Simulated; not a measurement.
# Al2O3: band edges, effective masses and transport

Aim: where do the bands of Al2O3 have their extrema, how heavy are electrons and holes, and what Seebeck coefficient follows?

Program: an electronic-structure code. Level of theory: DFT PBEsol, scalar-relativistic, plane waves, PAW; PAW set soft_1. Results are calculated unless marked as measured.

### Step 1. Set-up

Symmetry: Cmcm, No. 63, orthorhombic system. The conventional cell has a = 2.674 Å, b = 8.954 Å, c = 7.045 Å, α = 90.00°, β = 90.00°, γ = 90.00°. Nearest to Al lie 6 O at 1.88 to 2.01 Å. Al has 6 O at 1.87 to 2.06 Å nearest. O has 4 Al at 1.88 to 2.06 Å nearest. Nearest to O lie 4 Al at 1.87 to 2.01 Å. Farther neighbours and most contacts between anions are not listed.

Coordinates:

```cif
data_structure
_symmetry_space_group_name_H-M 'P 1'
_symmetry_Int_Tables_number 1
_cell_length_a 4.6724
_cell_length_b 4.6724
_cell_length_c 7.0450
_cell_angle_alpha 90.000
_cell_angle_beta 90.000
_cell_angle_gamma 146.746
_cell_volume 84.34
loop_
_atom_site_label
_atom_site_type_symbol
_atom_site_fract_x
_atom_site_fract_y
_atom_site_fract_z
_atom_site_occupancy
Al1 Al 0.00000 0.00000 0.50000 1
Al2 Al 0.24602 0.75398 0.75000 1
Al3 Al 0.75398 0.24602 0.25000 1
Al4 Al 0.00000 0.00000 0.00000 1
O5 O 0.63320 0.36680 0.91994 1
O6 O 0.89266 0.10734 0.75000 1
O7 O 0.36680 0.63320 0.08006 1
O8 O 0.36680 0.63320 0.41994 1
O9 O 0.10734 0.89266 0.25000 1
O10 O 0.63320 0.36680 0.58006 1
```

### Step 2. A first look on a coarse mesh

A cheap first run: it tells metal from semiconductor and sets the mesh and the occupations of what follows.

input.yaml

```yaml
crystal:
  lattice:
    - [1.336959, -4.477065, 0.0]
    - [1.336959, 4.477065, 0.0]
    - [0.0, 0.0, 7.045032]
  atoms:
    - { symbol: Al, position: [0.0, 0.0, 0.5] }
    - { symbol: Al, position: [0.246019, 0.753981, 0.75] }
    - { symbol: Al, position: [0.753981, 0.246019, 0.25] }
    - { symbol: Al, position: [0.0, 0.0, 0.0] }
    - { symbol: O, position: [0.6332, 0.3668, 0.919938] }
    - { symbol: O, position: [0.892661, 0.107339, 0.75] }
    - { symbol: O, position: [0.3668, 0.6332, 0.080062] }
    - { symbol: O, position: [0.3668, 0.6332, 0.419938] }
    - { symbol: O, position: [0.107339, 0.892661, 0.25] }
    - { symbol: O, position: [0.6332, 0.3668, 0.580062] }
kpoints:
  mp_grid: { grid: [8, 8, 4] }
hamiltonian:
  xc: pbesol
  pseudopotentials: { kind: paw, paw: { folder: soft_1 }, xc_functional: pbe }
scf:
  occupations: { method: gaussian, width: 0.1 }
output:
  forces: true
  stress: true
  eigenvalues: true
basis:
  ecutwfc: 600.0
```

On the command line:

```console
dft run input.yaml --threads 4 --pin off --max-ram 16384MiB --backend cpu --events-out ev --progress --plain --runs-dir out
```

Numbers of over 12 decimals in the logs are rounded to 6 here.

What it wrote:

```text
Engine: dft, aarch64-unknown-linux-gnu
Pseudopotentials: kind: paw
Pseudopotential: Al, paw, valence charge 3, recommended cutoff 420 eV (normal), soft_1/Al.paw
Pseudopotential: O, paw, valence charge 6, recommended cutoff 420 eV (normal), soft_1/O.paw
Functional definition: PBEsol
  exchange = pbesol_x
  correlation = pbesol_c
Crystal: 10 atoms, lattice volume = 84.338 Å³
Basis set: ecut = 600 eV, 2809 PW (Γ), exchange–correlation on 80×80×120 points (8 copies of the dense FFT grid, shifted against one another)
Bands: 34, of which v1, the nominal top of the filled ones, is band 24 counted from 1 (23 counted from 0)
Symmetry: 8 space group operations
Space group: Cmcm (ITA 63), of the structure as read, at distance tolerance 4.4e-5 Å
k-points: 63 of 256
Non-local potential: Al, projectors of the file, l = 0: 2, l = 1: 2, l = 2: 1
Non-local potential: O, projectors of the file, l = 0: 2, l = 1: 2, l = 2: 1
PAW form: soft (Blöchl's): semilocal exchange-correlation on the pseudo side does not see the compensation charge
PAW frozen core: Al, regenerated for the run's functional, and the local potential with it (the file was generated under x = pbe(κ = 0.804, μ = 0.219515), c = pbe(β = 0.066725))
PAW frozen core: O, regenerated for the run's functional, and the local potential with it (the file was generated under x = pbe(κ = 0.804, μ = 0.219515), c = pbe(β = 0.066725))
PAW one-centre angular grid: Al, 110 points (default); XC on 64 Gauss nodes
PAW one-centre angular grid: O, 110 points (default); XC on 64 Gauss nodes
Initial density: superposition of atomic densities (chi_scale 0.1, normalization cell, long waves kept (reshape's long-wave potential 0.00 eV rms))
Initial wavefunctions: pseudopotential atomic-orbital guess
Functional: x = pbesol(κ = 0.804, μ = 0.123457), c = pbesol(β = 0.046)
SCF iter   1: F=—  HF=-5479.406118 eV  |F-HF|=—  |Δ(HF+E_count)|=         —  Δρ=1.15e-1  dr2=1.10e1  ethr=3.10e-3  ⟨swp⟩=7.5  Hψ=10645  notcnv=0  defer=20
preconditioner: auto → Resta (q_TF=auto, 2.484 Å⁻¹)  ε∞=3.5  [insulator: Δε(μ)=5.350 eV  Ē_g=17.550 eV  σ=0.100 eV  W_gap=1.00  n_scr=18 (ndim 8)  ℏωp=28.0 eV  f_vac=0.000  D(μ)=0.00/eV (n_scr^D=0)  ε∞_Penn≈3.5]
SCF iter   2: F=—  HF=-5476.467596 eV  |F-HF|=—  |Δ(HF+E_count)|=    2.94e0  Δρ=4.13e-2  dr2=7.82e-1  ethr=3.10e-3  ⟨swp⟩=3.0  Hψ=4906  notcnv=0  defer=219
SCF iter   3: F=—  HF=-5476.279031 eV  |F-HF|=—  |Δ(HF+E_count)|=   1.89e-1  Δρ=2.05e-2  dr2=2.19e-1  ethr=1.63e-3  ⟨swp⟩=2.0  Hψ=2288  notcnv=0  defer=219
SCF iter   4: F=—  HF=-5476.223615 eV  |F-HF|=—  |Δ(HF+E_count)|=   5.54e-2  Δρ=1.52e-3  dr2=9.60e-4  ethr=4.56e-4  ⟨swp⟩=3.0  Hψ=3314  notcnv=0  defer=219
SCF iter   5: F=—  HF=-5476.223629 eV  |F-HF|=—  |Δ(HF+E_count)|=   1.34e-5  Δρ=4.83e-4  dr2=1.38e-4  ethr=2.00e-6  ⟨swp⟩=2.0  Hψ=3239  notcnv=0  defer=156
automatic band count: iteration 5 solves 33 bands in place of 34: the levels show a gap, and the empty bands left out lie too high to hold charge; the band table lists the bands solved (type scf.n_extra_bands for more)
SCF iter   6: F=—  HF=-5476.223597 eV  |F-HF|=—  |Δ(HF+E_count)|=   3.19e-5  Δρ=1.69e-4  dr2=1.66e-5  ethr=2.87e-7  ⟨swp⟩=2.2  Hψ=3165  notcnv=0  defer=156
SCF iter   7: F=—  HF=-5476.223625 eV  |F-HF|=—  |Δ(HF+E_count)|=   2.86e-5  Δρ=3.34e-5  dr2=6.22e-7  ethr=3.47e-8  ⟨swp⟩=2.4  Hψ=3186  notcnv=0  defer=156
SCF iter   8: F=-5476.223625 eV  HF=-5476.223625 eV  |F-HF|=2.92e-9  |Δ(HF+E_count)|=   6.36e-8  Δρ=6.10e-6  dr2=2.29e-8  ethr=2.08e-10  ⟨swp⟩=11.7  Hψ=10245  notcnv=0
SCF 1 converged in 8 iterations: F = -5476.223625 eV  dr2 = 2.29e-8
  greatest PAW one-centre occupation: 0.857 electrons in one spin orbital (limit 2), on the O atom at site 8 (counted from 0), in its partial waves of l = 0
SCF converged after 8 iterations
Free energy (F): -5476.223625 eV
Harris-Foulkes:  -5476.223625 eV  (|F-HF|=2.92e-9)
Internal energy: -5476.223625 eV  (E = F + TS)
E sigma→0 (E₀):  -5476.223625 eV
Fermi energy:    10.981974 eV
--- Per-component energies (eV) ---
  E_band       = 80.447769
  E_kinetic    = 1131.026104
  E_local      = -1882.486207  (includes V_loc(G=0)·N_el)
  E_nonlocal   = 351.687500
  E_hartree    = 715.830858
  E_xc         = -583.751442
  E_vxc        = -675.373214  (∫ρ·V_xc dr)
  E_paw        = -2770.469657  (= ΣΔE_a)
  E_vpaw       = -276.068156  (= ΣTr[D̂ρ^β])
  E_aug_tail   = 0.001182  (compensation charges beyond the density's cutoff)
  E_ewald      = -2438.350247
  E_core_change = 0.288284  (= ΣΔE_core)
  E_smearing   = -0.000000  (= −TS)
  E_closure    = -0.000000  (closes the sum)
  Σ components = -5476.223625   (vs F -5476.223625, Δ=0.00e0)
--- Forces (eV/Å), atoms counted from 1 ---
  atom   1  Al    -0.00000000     0.00000000     0.00000000
  atom   2  Al     0.00000000     0.06815185     0.00000000
  atom   3  Al     0.00000000    -0.06815185    -0.00000000
  atom   4  Al     0.00000000     0.00000000     0.00000000
  atom   5  O      0.00000000    -0.11469252     0.27530267
  atom   6  O      0.00000000     0.12625892     0.00000000
  atom   7  O      0.00000000     0.11469252    -0.27530267
  atom   8  O      0.00000000     0.11469252     0.27530267
  atom   9  O      0.00000000    -0.12625892    -0.00000000
  atom  10  O      0.00000000    -0.11469252    -0.27530267
  max |Σ_I F_I| component: 2.78e-17 eV/Å
--- Stress (GPa, compression-positive) ---
       -5.507322      -0.000000       0.000000
       -0.000000      -6.114224      -0.000000
        0.000000      -0.000000      -4.310293
  P = ⅓ Tr σ = -5.3106 GPa (-53.106 kbar)
--- Band table (eV; the first three rows and the last of 63) ---
  k-point 0: bands = [... 20 lower, 7.5091, 7.8570, 8.0388, 8.8852, 13.0788, 15.3328, 17.1794, 17.2867, ... 5 higher]
  k-point 1: bands = [... 20 lower, 7.4924, 7.5509, 8.0126, 8.4341, 13.5483, 15.1741, 16.9751, 17.8894, ... 5 higher]
  k-point 2: bands = [... 20 lower, 7.5738, 7.5738, 7.9822, 7.9822, 14.4638, 14.4638, 17.4348, 17.4348, ... 5 higher]
  k-point 62: bands = [... 20 lower, 7.6162, 7.6162, 7.8050, 7.8050, 15.5431, 15.5431, 16.3827, 16.3827, ... 5 higher]
```

Wall time 5.2 s (4 threads of Arm Neoverse V1, shared host); peak memory 0.6 GiB.

Reading the cycles: dr2 is the Hartree energy of the density residual (eV), the measure of convergence; HF is the Harris–Foulkes estimate of the energy, which meets the free energy F at convergence.

Numbers from this step:

```
free energy                         : -5476.2236 eV
pressure                            : -5.311 GPa
energy per atom                     : -547.6224 eV
volume per atom                     : 8.434 Å³/atom
VBM k                               : 0, 0, 0
CBM k                               : 0, 0, 0
gap on the ground-state mesh        : 4.194 eV
direct gap on the ground-state mesh : 4.194 eV
```

Force by atom:

```csv
atom,x (eV/Å),y (eV/Å),z (eV/Å),size
Al1,0.000,0.000,0.000,0.000
Al2,0.000,0.068,0.000,0.068
Al3,0.000,-0.068,0.000,0.068
Al4,0.000,0.000,0.000,0.000
O5,0.000,-0.115,0.275,0.298
O6,0.000,0.126,0.000,0.126
O7,0.000,0.115,-0.275,0.298
O8,0.000,0.115,0.275,0.298
O9,0.000,-0.126,0.000,0.126
O10,0.000,-0.115,-0.275,0.298
```

The cell starts stretched (-5.3 GPa), and the mesh shows a gap of 4.19 eV.

(Continued in part 2 of 4.)

[Launcher and loader lines and one remark on files are left out of these logs.]

[Logs are printed without paths, hosts, clocks, repeated set-up lines and the standing remarks that a program may print on its own settings, such as how far it seeks lower states.]

[Hosts, paths, dates, database ids (printed as entryN), source tags and the programs' standing remarks are cut or masked in the printed files.]
